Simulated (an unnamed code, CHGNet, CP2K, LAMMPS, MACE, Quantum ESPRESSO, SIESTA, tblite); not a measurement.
# CP2K on Na+ PF6- in dimethyl sulfoxide and ethylene carbonate at 300 K (96 atoms): settings against a plane-wave reference

Wanted: CP2K inputs and outputs for Na+ PF6- in dimethyl sulfoxide and ethylene carbonate at 300 K (96 atoms), checked against a plane-wave reference.

Main program and level: CP2K 2026.2; the method is named at each step.

### 1. The starting structure

The cell holds 96 atoms: 19 C, 5 S, 14 O, 42 H, 2 P, 12 F and 2 Na. Its edges and angles: a = 10.520 Å, b = 10.520 Å, c = 10.520 Å, α = 90.0°, β = 90.0°, γ = 90.0°. 5 dimethyl sulfoxide, 3 ethylene carbonate, 2 Na+, 2 PF6- placed at random, at 1.41 g/cm³; overlaps pushed apart, then 10 ps at 550 K with stiff harmonic cages for PF6 and BF4 with UFF radii; Joung-Cheatham ions (J. Phys. Chem. B 112, 9020 (2008)); MMFF94 bonds, angles, torsions, charges and radii (Halgren, J. Comput. Chem. 17, 490 (1996)) in harmonic and 12-6 forms; charges of ions scaled by 0.8. Snapshot after 30 ps at 300 K and fixed volume.

The yardstick, on the same geometry:

```
method                                           : Kohn-Sham DFT, PBE, SSSP efficiency 1.3.0 pseudopotentials, plane waves (Quantum ESPRESSO 7.5); sssp-pbe-1.3.0-efficiency, cutoffs 60/480 Ry, Γ point
r.m.s. force component                           : 1.032 eV/Å
longest force                                    : 5.089 eV/Å
pressure                                         : 3.572 GPa
gap (highest filled to lowest empty level) : 4.066 eV
time                                             : 97 s on 4 MPI ranks of Arm Neoverse V2, shared host
CPU time                                         : 6.5 min
```

### 2. PBE, DZVP-MOLOPT-SR, 1200/50 Ry, OT DIIS

Method: Kohn-Sham DFT, PBE, GTH-PBE pseudopotentials, Gaussian and plane waves, DZVP-MOLOPT-SR-GTH, orbital transformation.

The input, input.inp:

```
&GLOBAL
  PROJECT cell
  RUN_TYPE ENERGY_FORCE
  PRINT_LEVEL LOW
&END GLOBAL
&FORCE_EVAL
  METHOD QS
  STRESS_TENSOR ANALYTICAL
  &DFT
    BASIS_SET_FILE_NAME BASIS_MOLOPT
    POTENTIAL_FILE_NAME GTH_POTENTIALS
    &MGRID
      CUTOFF 1200
      REL_CUTOFF 50
      NGRIDS 5
    &END MGRID
    &QS
      EPS_DEFAULT 1.0E-12
    &END QS
    &SCF
      SCF_GUESS ATOMIC
      EPS_SCF 1.0E-06
      MAX_SCF 30
      &OT
        MINIMIZER DIIS
        PRECONDITIONER FULL_ALL
        ENERGY_GAP 0.001
      &END OT
      &OUTER_SCF
        EPS_SCF 1.0E-06
        MAX_SCF 8
      &END OUTER_SCF
      &PRINT
        &RESTART OFF
        &END RESTART
      &END PRINT
    &END SCF
    &XC
      &XC_FUNCTIONAL PBE
      &END XC_FUNCTIONAL
    &END XC
    &PRINT
      &MULLIKEN ON
      &END MULLIKEN
      &HIRSHFELD ON
        SHAPE_FUNCTION DENSITY
      &END HIRSHFELD
      &MO_CUBES
        NHOMO 1
        NLUMO 4
        WRITE_CUBE F
      &END MO_CUBES
    &END PRINT
  &END DFT
  &SUBSYS
    &CELL
      A 10.52015 0.00000 0.00000
      B 0.00000 10.52015 0.00000
      C 0.00000 0.00000 10.52015
    &END CELL
    &TOPOLOGY
      COORD_FILE_NAME structure.xyz
      COORD_FILE_FORMAT XYZ
    &END TOPOLOGY
    &KIND C
      BASIS_SET DZVP-MOLOPT-SR-GTH-q4
      POTENTIAL GTH-PBE-q4
    &END KIND
    &KIND S
      BASIS_SET DZVP-MOLOPT-SR-GTH-q6
      POTENTIAL GTH-PBE-q6
    &END KIND
    &KIND O
      BASIS_SET DZVP-MOLOPT-SR-GTH-q6
      POTENTIAL GTH-PBE-q6
    &END KIND
    &KIND H
      BASIS_SET DZVP-MOLOPT-SR-GTH-q1
      POTENTIAL GTH-PBE-q1
    &END KIND
    &KIND P
      BASIS_SET DZVP-MOLOPT-SR-GTH-q5
      POTENTIAL GTH-PBE-q5
    &END KIND
    &KIND F
      BASIS_SET DZVP-MOLOPT-SR-GTH-q7
      POTENTIAL GTH-PBE-q7
    &END KIND
    &KIND Na
      BASIS_SET DZVP-MOLOPT-SR-GTH-q9
      POTENTIAL GTH-PBE-q9
    &END KIND
  &END SUBSYS
  &PRINT
    &FORCES ON
    &END FORCES
    &STRESS_TENSOR ON
    &END STRESS_TENSOR
  &END PRINT
&END FORCE_EVAL
```

The input, structure.xyz:

```xyz
96

C 7.32497 1.26757 4.63339
S 7.34506 1.06338 2.88694
C 7.57619 9.74145 3.05116
O 5.98418 1.33143 2.26120
H 6.65999 2.12276 4.99644
H 6.95456 0.29404 5.05577
H 8.36362 1.35079 5.05725
H 8.52595 9.47550 3.51226
H 7.93545 9.30244 2.09772
H 6.76824 9.19714 3.55139
C 3.88614 2.39470 5.78345
S 2.94154 3.74475 6.62643
C 1.78706 2.62625 7.50834
O 3.77421 4.53334 7.61838
H 3.84080 2.54640 4.66421
H 4.89534 2.43973 6.09800
H 3.34120 1.41791 5.88960
H 1.31996 3.12722 8.36426
H 2.22501 1.69837 7.91063
H 0.99826 2.47266 6.76761
C 3.28050 2.75186 1.53731
S 2.12349 4.18344 1.22686
C 2.10866 4.69430 3.01423
O 2.83613 5.23504 0.42133
H 2.76985 2.10971 2.27414
H 3.47060 2.30128 0.56925
H 4.14368 3.03990 1.99452
H 1.47082 4.05573 3.59452
H 1.67523 5.71034 2.93986
H 3.13953 4.77752 3.38633
C 0.86665 7.64647 9.81288
S 10.07609 8.14849 0.46636
C 10.48722 9.97279 0.36105
O 8.72394 7.85392 10.49069
H 1.80705 8.03403 10.13101
H 0.91020 6.56762 9.82393
H 0.63405 7.94492 8.78790
H 9.58596 0.03366 0.82278
H 0.08385 10.31522 9.87095
H 0.97701 9.94322 0.95039
C 4.13295 10.04001 0.60607
S 5.23640 8.72120 1.07895
C 4.08087 8.07453 2.38376
O 5.24387 7.77292 10.44483
H 3.59705 10.51720 1.44263
H 4.67936 0.27626 10.51815
H 3.32700 9.70505 0.01946
H 3.59105 8.86102 2.86632
H 4.62066 7.52170 3.13427
H 3.41600 7.49413 1.84807
O 1.05643 1.08263 3.73076
C 0.77555 0.11446 4.39227
O 0.03829 0.09005 5.51550
C 0.28394 9.33243 6.02784
C 0.68949 8.50512 4.84474
O 1.17720 9.40165 3.97967
[... 36 atom lines left out ...]
F 5.74379 8.67376 6.06918
F 4.25866 7.14276 5.53381
Na 4.00734 5.99017 9.21060
Na 7.46510 7.76566 8.67555
```

The run is started by

```
$ OMP_NUM_THREADS=1 cp2k.psmp -i input.inp > output.txt
```

Numbers of over 12 decimals in the logs are rounded to 6 here.

The program printed:

```text
CP2K| version string:                                       CP2K version 2026.2
 CP2K| Input file name                                                 input.inp
 GLOBAL| Basis set file name                                        BASIS_MOLOPT
 GLOBAL| Potential file name                                      GTH_POTENTIALS
 GLOBAL| Run type                                                   ENERGY_FORCE
 GLOBAL| Total number of message passing processes                             1
 GLOBAL| Number of threads for this process                                    1
 TOTAL NUMBERS AND MAXIMUM NUMBERS
  Total number of            - Atomic kinds:                                   7
                             - Atoms:                                         96
                             - Shell sets:                                    96
                             - Shells:                                       396
                             - Primitive Cartesian functions:                477
                             - Cartesian basis functions:                    956
                             - Spherical basis functions:                    904
  Maximum angular momentum of- Orbital basis functions:                        2
                             - Local part of the GTH pseudopotential:          2
                             - Non-local part of the GTH pseudopotential:      2
 SCF PARAMETERS         Density guess:                                    ATOMIC
                        max_scf:                                              30
                        eps_scf:                                        1.00E-06
                        Outer loop SCF in use
                        eps_scf                                         1.00E-06
                        max_scf                                                8
 Extrapolation method: initial_guess
 Number of electrons:                                                        344
[... lines left out ...]
  Step     Update method      Convergence         Total energy    Change
[... lines left out ...]
  Total energy:                                              -808.502007
[... lines left out ...]
  Preconditioner : FULL_ALL            : diagonalization, state selective
  Precond_solver : DEFAULT
  stepsize       :    0.15000000                  energy_gap     :    0.00100000
  eps_taylor     :   0.10000E-15                  max_taylor     :             4
  ----------------------------------- OT ---------------------------------------
  Step     Update method      Convergence         Total energy    Change
[...]
5 OT DIIS     0.15E+00     0.00000158      -808.5027432654 -1.90E-07
     6 OT DIIS     0.15E+00     0.00000065      -808.5027432775 -1.22E-08
  *** SCF run converged in     6 steps ***
  Electronic density on regular grids:       -343.9999999999        0.0000000001
  Core density on regular grids:              343.9999999998       -0.0000000002
  Total charge density on r-space grids:       -0.0000000001
  Total charge density g-space grids:          -0.0000000001
  Overlap energy of the core charge distribution:               2.12136e-05
  Self energy of the core charge distribution:              -2073.305949
  Core Hamiltonian energy:                                    591.336768
  Hartree energy:                                             857.276914
  Exchange-correlation energy:                               -183.810497
  Total energy:                                              -808.502743
  outer SCF iter =    2 RMS gradient =   0.65E-06 energy =       -808.5027432775
  outer SCF loop converged in   2 iterations or   36 steps
 !-----------------------------------------------------------------------------!
                     Mulliken Population Analysis
 #  Atom  Element  Kind  Atomic population                           Net charge
       1     C        1          4.324859                             -0.324859
       2     S        2          5.356237                              0.643763
       3     C        1          4.317096                             -0.317096
[...]
95     Na       7          8.288133                              0.711867
      96     Na       7          8.210462                              0.789538
 # Total charge                            344.000000                  0.000000
 !-----------------------------------------------------------------------------!
 !-----------------------------------------------------------------------------!
                           Hirshfeld Charges
  #Atom  Element  Kind  Ref Charge     Population                    Net charge
      1       C      1       4.000          4.140                        -0.140
      2       S      2       6.000          5.689                         0.311
      3       C      1       4.000          4.148                        -0.148
[...]
95       Na     7       9.000          8.727                         0.273
     96       Na     7       9.000          8.676                         0.324
  Total Charge                                                           -0.000
 !-----------------------------------------------------------------------------!
  Eigenvalues of the occupied subspace spin            1
      -1.88529022     -1.85229367     -0.97682158     -0.97026305
      -0.92692827     -0.91838777     -0.90542011     -0.90527409
      -0.89758409     -0.89445316     -0.89355871     -0.89246730
[...]
-0.02375582     -0.01831893     -0.01394863     -0.01102685
 Fermi Energy [eV] :   -0.300056
  Using OT eigensolver for additional unoccupied orbitals spin            1
  Lowest Eigenvalues of the unoccupied subspace spin            1
 WARNING : did not converge in ot_eigensolver
 number of iterations          299  exceeded maximum
 current gradient / target gradient   1.6597290885376795E-004  /    1.0000000000000001E-005
       0.13657455      0.15584102      0.16083487      0.16415635
 HOMO - LUMO gap [eV] :    4.016438
 ENERGY| Total FORCE_EVAL ( QS ) energy [hartree]           -808.502743
 FORCES| Atomic forces [hartree/bohr]
 FORCES|   Atom     x               y               z               |f|
 FORCES|      1 -1.52073769E-02 -4.93280346E-03  5.08225218E-02   5.32778151E-02
 FORCES|      2  1.43676210E-02 -1.65628625E-02 -2.63041355E-02   3.42441892E-02
 FORCES|      3  2.57958698E-02 -5.28671386E-03 -2.13686070E-02   3.39115556E-02
[...]
FORCES|     95  9.09924486E-03 -9.16627274E-04  7.56897528E-03   1.18712194E-02
 FORCES|     96 -5.84220556E-03 -1.82779828E-02 -2.85235878E-04   1.91910755E-02
 FORCES| Sum     9.02574106E-03 -6.21741108E-03  1.39641269E-03
 FORCES| Total atomic force                                       1.10485370E-02
 STRESS| Analytical stress tensor [bar]
 STRESS|                        x                   y                   z
 STRESS|      x        3.46561801760E+04   7.89911650740E+03   9.28917200473E+03
 STRESS|      y        7.89911650740E+03   3.82830400774E+04   3.19352704559E+03
 STRESS|      z        9.28917200473E+03   3.19352704559E+03   4.61208853787E+04
 STRESS| 1/3 Trace                                             3.96867018774E+04
```

Banners, paths, timers and routine set-up lines are dropped from the logs unmarked, and long logs keep their key lines alone; longer cuts are marked.

The solver for the empty levels stopped short of its threshold, so the gap is rough.

Compared with the plane-wave run:

* r.m.s. force component: 1.08 eV/Å
* r.m.s. difference of force components: 107 meV/Å
* longest difference of force vectors: 472.6 meV/Å
* force difference over r.m.s. force: 10.37 %
* slope of forces against the reference's: 1.042
* correlation of force components: 0.9959
* gap (highest filled to lowest empty level): 4.016 eV
* gap difference: -0.0499 eV
* pressure: 3.969 GPa
* pressure difference: 0.397 GPa

Length of the force difference by element (eV/Å):

```
element  atoms   mean   most
      C     19   0.15   0.36
      F     12  0.046  0.079
      H     42  0.053   0.12
     Na      2   0.27   0.30
      O     14   0.33   0.47
      P      2   0.17   0.22
      S      5   0.36   0.41
```

Local excerpt of 11 atoms (numbers count through the whole input) about O63, which bears the longest force; x, y, z are measured from there.

```
atom      x      y      z  distance (Å)  bonds  Hirshfeld charge (e)     Fx     Fy  Fz (eV/Å)
 O63   0.00   0.00   0.00          0.00      2                 -0.07   4.21  -2.98      -0.40
 C64  -0.99   0.87   0.23          1.33      4                 -0.02  -2.77   2.71       1.76
 C62  -0.52  -0.95  -0.82          1.35      3                  0.27   0.14   0.82      -1.08
 H67  -1.57   0.37   0.99          1.89      1                  0.03  -0.98   0.44       0.85
 H68  -0.73   1.86   0.53          2.07      1                  0.05   0.94   0.56       0.62
 O66  -1.56  -0.38  -1.48          2.18      2                 -0.07  -0.80  -1.62      -1.19
 C65  -1.73   0.95  -1.03          2.23      4                  0.00   0.20   1.80      -0.91
 O61  -0.09  -2.06  -1.02          2.30      2                 -0.21   0.25   0.43       0.08
 H70  -1.31   1.72  -1.75          2.78      1                  0.05  -0.16  -1.00       0.46
 H38   1.41  -1.25   2.17          2.87      1                  0.05   1.88  -0.87      -0.32
 H39   2.42  -1.49   0.70          2.93      1                  0.04   0.21   0.14      -0.81
```

Forces lie 10 % from the reference's.

The forces add up to 0.57 eV/Å instead of zero, usually a sign of too coarse a grid.

### 3. PBE, DZVP-MOLOPT-SR, 1200/50 Ry, TRS4 filter 1e-03, SCF 1e-04

Method: Kohn-Sham DFT, PBE, GTH-PBE pseudopotentials, Gaussian and plane waves, DZVP-MOLOPT-SR-GTH, linear-scaling purification of the density matrix.

input.inp, as its differences from that of step 2:

```diff
@@ -17,22 +17,14 @@
     &QS
-      EPS_DEFAULT 1.0E-12
+      EPS_DEFAULT 1.0E-10
+      LS_SCF T
     &END QS
-    &SCF
-      SCF_GUESS ATOMIC
-      EPS_SCF 1.0E-06
-      MAX_SCF 30
-      &OT
-        MINIMIZER DIIS
-        PRECONDITIONER FULL_ALL
-        ENERGY_GAP 0.001
-      &END OT
-      &OUTER_SCF
-        EPS_SCF 1.0E-06
-        MAX_SCF 8
-      &END OUTER_SCF
-      &PRINT
-        &RESTART OFF
-        &END RESTART
-      &END PRINT
-    &END SCF
+    &LS_SCF
+      PURIFICATION_METHOD TRS4
+      EPS_FILTER 1.0E-03
+      EPS_SCF 1.0E-04
+      MAX_SCF 60
+      S_PRECONDITIONER ATOMIC
+      MIXING_FRACTION 0.45
+      REPORT_ALL_SPARSITIES F
+    &END LS_SCF
     &XC
@@ -44,10 +36,2 @@
       &END MULLIKEN
-      &HIRSHFELD ON
-        SHAPE_FUNCTION DENSITY
-      &END HIRSHFELD
-      &MO_CUBES
-        NHOMO 1
-        NLUMO 4
-        WRITE_CUBE F
-      &END MO_CUBES
     &END PRINT
@@ -60,6 +44,29 @@
     &END CELL
-    &TOPOLOGY
-      COORD_FILE_NAME structure.xyz
-      COORD_FILE_FORMAT XYZ
-    &END TOPOLOGY
+    &COORD
+      C 7.32497 1.26757 4.63339
+      S 7.34506 1.06338 2.88694
+      C 7.57619 9.74145 3.05116
+      O 5.98418 1.33143 2.26120
+      H 6.65999 2.12276 4.99644
+      H 6.95456 0.29404 5.05577
+      H 8.36362 1.35079 5.05725
+      H 8.52595 9.47550 3.51226
+      H 7.93545 9.30244 2.09772
+      H 6.76824 9.19714 3.55139
+      C 3.88614 2.39470 5.78345
+      S 2.94154 3.74475 6.62643
+      C 1.78706 2.62625 7.50834
+      O 3.77421 4.53334 7.61838
+      H 3.84080 2.54640 4.66421
+      H 4.89534 2.43973 6.09800
+      H 3.34120 1.41791 5.88960
+      H 1.31996 3.12722 8.36426
+      H 2.22501 1.69837 7.91063
+      H 0.99826 2.47266 6.76761
+[... 72 atom lines left out ...]
+      F 5.74379 8.67376 6.06918
+      F 4.25866 7.14276 5.53381
+      Na 4.00734 5.99017 9.21060
+      Na 7.46510 7.76566 8.67555
+    &END COORD
     &KIND C
```

The program printed:

```text
CP2K| version string:                                       CP2K version 2026.2
 CP2K| Input file name                                                 input.inp
 GLOBAL| Basis set file name                                        BASIS_MOLOPT
 GLOBAL| Potential file name                                      GTH_POTENTIALS
[... lines left out ...]
 Re-scaling the density matrix to get the right number of electrons
[... lines left out ...]
 SCF run converged in     6 steps.
[... lines left out ...]
 ENERGY| Total FORCE_EVAL ( QS ) energy [hartree]           -808.285565
[... lines left out ...]
 FORCES|      1 -1.20861986E-02  1.00976373E-03  4.70542895E-02   4.85922008E-02
 FORCES|      2 -2.20502083E-02  4.54297277E-03 -5.44605613E-02   5.89304932E-02
 FORCES|      3  1.96326528E-02 -2.69294390E-03 -2.02520701E-02   2.83344198E-02
[...]
FORCES|     95  8.93910662E-03  3.31261570E-03  8.25417790E-03   1.26100160E-02
 FORCES|     96 -3.10729079E-03 -1.65680477E-02 -3.83223594E-03   1.72870325E-02
 FORCES| Sum     9.04872831E-03 -6.21431362E-03  1.39398101E-03
 FORCES| Total atomic force                                       1.10652773E-02
 STRESS| Analytical stress tensor [bar]
 STRESS|                        x                   y                   z
 STRESS|      x        4.45091324036E+04   5.95549098315E+02   1.51429409756E+03
 STRESS|      y        5.95549098315E+02   5.52563355013E+04  -2.66928236714E+03
 STRESS|      z        1.51429409756E+03  -2.66928236714E+03   5.04638651667E+04
 STRESS| 1/3 Trace                                             5.00764443572E+04
```

Numbers from this run, and their distance from the reference:

```yaml
r_m_s_force_component: 1.348 eV/Å
r_m_s_difference_of_force_components: 915.7 meV/Å
longest_difference_of_force_vectors: 7914 meV/Å
force_difference_over_r_m_s_force: 88.76 %
slope_of_forces_against_the_reference_s: 0.9595
correlation_of_force_components: 0.7344
pressure: 5.008 GPa
pressure_difference: 1.436 GPa
energy_less_the_same_level_run_s: 61.56 meV/atom
r_m_s_force_difference_from_the_same_level_run: 963.3 meV/Å
```

This is a coarse setting, run to see what it loses.

Against the first run (10 %), the force difference from the reference is 89 % (6 SCF steps against 36).

The forces add up to 0.57 eV/Å instead of zero, usually a sign of too coarse a grid.

(Part 1 of 2 ends here.)

[Also dropped from logs without a mark: logging warnings of Python, and SIESTA's first energy breakdown and zero terms.]

[Logs are printed without paths, hosts, clocks, repeated set-up lines and the standing remarks that a program may print on its own settings, such as how far it seeks lower states.]

[Hosts, paths, dates, database ids (printed as entryN), source tags and the programs' standing remarks are cut or masked in the printed files.]

[The MMFF94 radii named for the starting cell were scaled by 0.96; in molecules described by MMFF94, hydrogen bound to N, O or S took a small fixed 12-6 site in their place.]
